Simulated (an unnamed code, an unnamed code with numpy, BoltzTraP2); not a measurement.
# CdBr2: Seebeck coefficient, 900 K against p-type doping, fitted and tested on a withheld row

The database entry behind the starting cell has ideal inner coordinates that were not refined, so it need not match the best structure at ambient conditions.

System: CdBr2, 1 Cd and 2 Br in the cell, space group R-3m. Cell as run: a = 6.519, b = 6.519, c = 6.519 Å, angles 34.9, 34.9, 34.9°, 3 atoms. From the study “Carriers in CdBr2”.

Method: DFT LDA, scalar-relativistic, plane waves, PAW (unnamed code). Settings shared by all rows: cutoff 420 eV. Semilocal functionals usually give gaps that are too small, and light masses that are too light along with them. Spin–orbit coupling is left out, which can shift and split bands of the heavier elements. If the crystal is layered, the relaxed spacing and all that follows from it lack the dispersion forces that bind the layers.

Boltzmann transport in rigid bands with a constant relaxation time, without phonon drag. Mean of the diagonal.

Computed values, one withheld:

```tsv
p-type doping (cm⁻³)	Seebeck coefficient, 900 K (μV/K)
1.000e17	1075.8
1.000e18	877.4
3.000e18	782.8
1.000e19	679.0
3.000e19	584.4
1.000e20	480.7
3.000e20	?
1.000e21	282.9
```

What Seebeck coefficient, 900 K should the row at p-type doping = 3.000e20 cm⁻³ hold? Fit a suitable law to the other rows.

**Law.** For a non-degenerate semiconductor the Seebeck coefficient moves by (k/e) ln 10 = 198 μV/K for each decade of carriers, a straight line in log10 n. Only rows with |S| over 200 μV/K (a picked bound, near the onset of degeneracy) and past any maximum of |S| are used. In symbols, S = c0 + c1 log10 n, with Seebeck coefficient, 900 K in μV/K.

**Fit.** Least squares on 7 rows: the means are 18.9934 for log10 n and 680.429 for the value; the sums about the means are Sxx = 10.5008 and Sxy = -2081.85. So c1 = Sxy/Sxx = -198.257 and c0 = 680.429 − c1 × 18.9934 = 4446.

```tsv
p-type doping (cm⁻³)	log10 n	computed	fit	computed − fit
1.000e17	17	1075.8	1075.63	0.17
1.000e18	18	877.4	877.37	0.03
3.000e18	18.477	782.8	782.81	-0.01
1.000e19	19	679.0	679.12	-0.12
3.000e19	19.477	584.4	584.55	-0.15
1.000e20	20	480.7	480.86	-0.16
1.000e21	21	282.9	282.60	0.30
```

The slope is -198 μV/K a decade, 100 % of the non-degenerate 198.

**Prediction.** At p-type doping = 3.000e20 cm⁻³, log10 n = 20.477, so the law predicts 386.29 μV/K. The computed value is 386.2 μV/K, 0.09 below the prediction (under 0.1 % of it). The row lies between fitted rows, so this is an interpolation. The miss is smaller than the rms residual of the fit, 0.16.

Wall times in the study that this comes from, which may hold more runs than are used here (unnamed code, LDA, CdBr2, 3 atoms, cutoff 420 eV), all on 2 threads of Intel Xeon Platinum 8488C (Sapphire Rapids), shared host:

| run | k-mesh | dense mesh | runs | wall time |
| --- | --- | --- | --- | --- |
| SCF | 6×6×6 | – | 1 | 2.4 s |
| cell relaxation | 9×9×9 | – | 3 | 16 to 22 s each |
| SCF, dense-mesh levels and bands, from a saved state | 9×9×9 | 15×15×15 | 1 | 10 s |
| SCF and states at listed k-points, from a saved state | 9×9×9 | – | 3 | 3.6 to 7.3 s each |

[Launcher and loader lines and one remark on files are left out of these logs.]

[Logs are printed without paths, hosts, clocks, repeated set-up lines and the standing remarks that a program may print on its own settings, such as how far it seeks lower states.]

[Hosts, paths, dates, database ids (printed as entryN), source tags and the programs' standing remarks are cut or masked in the printed files.]
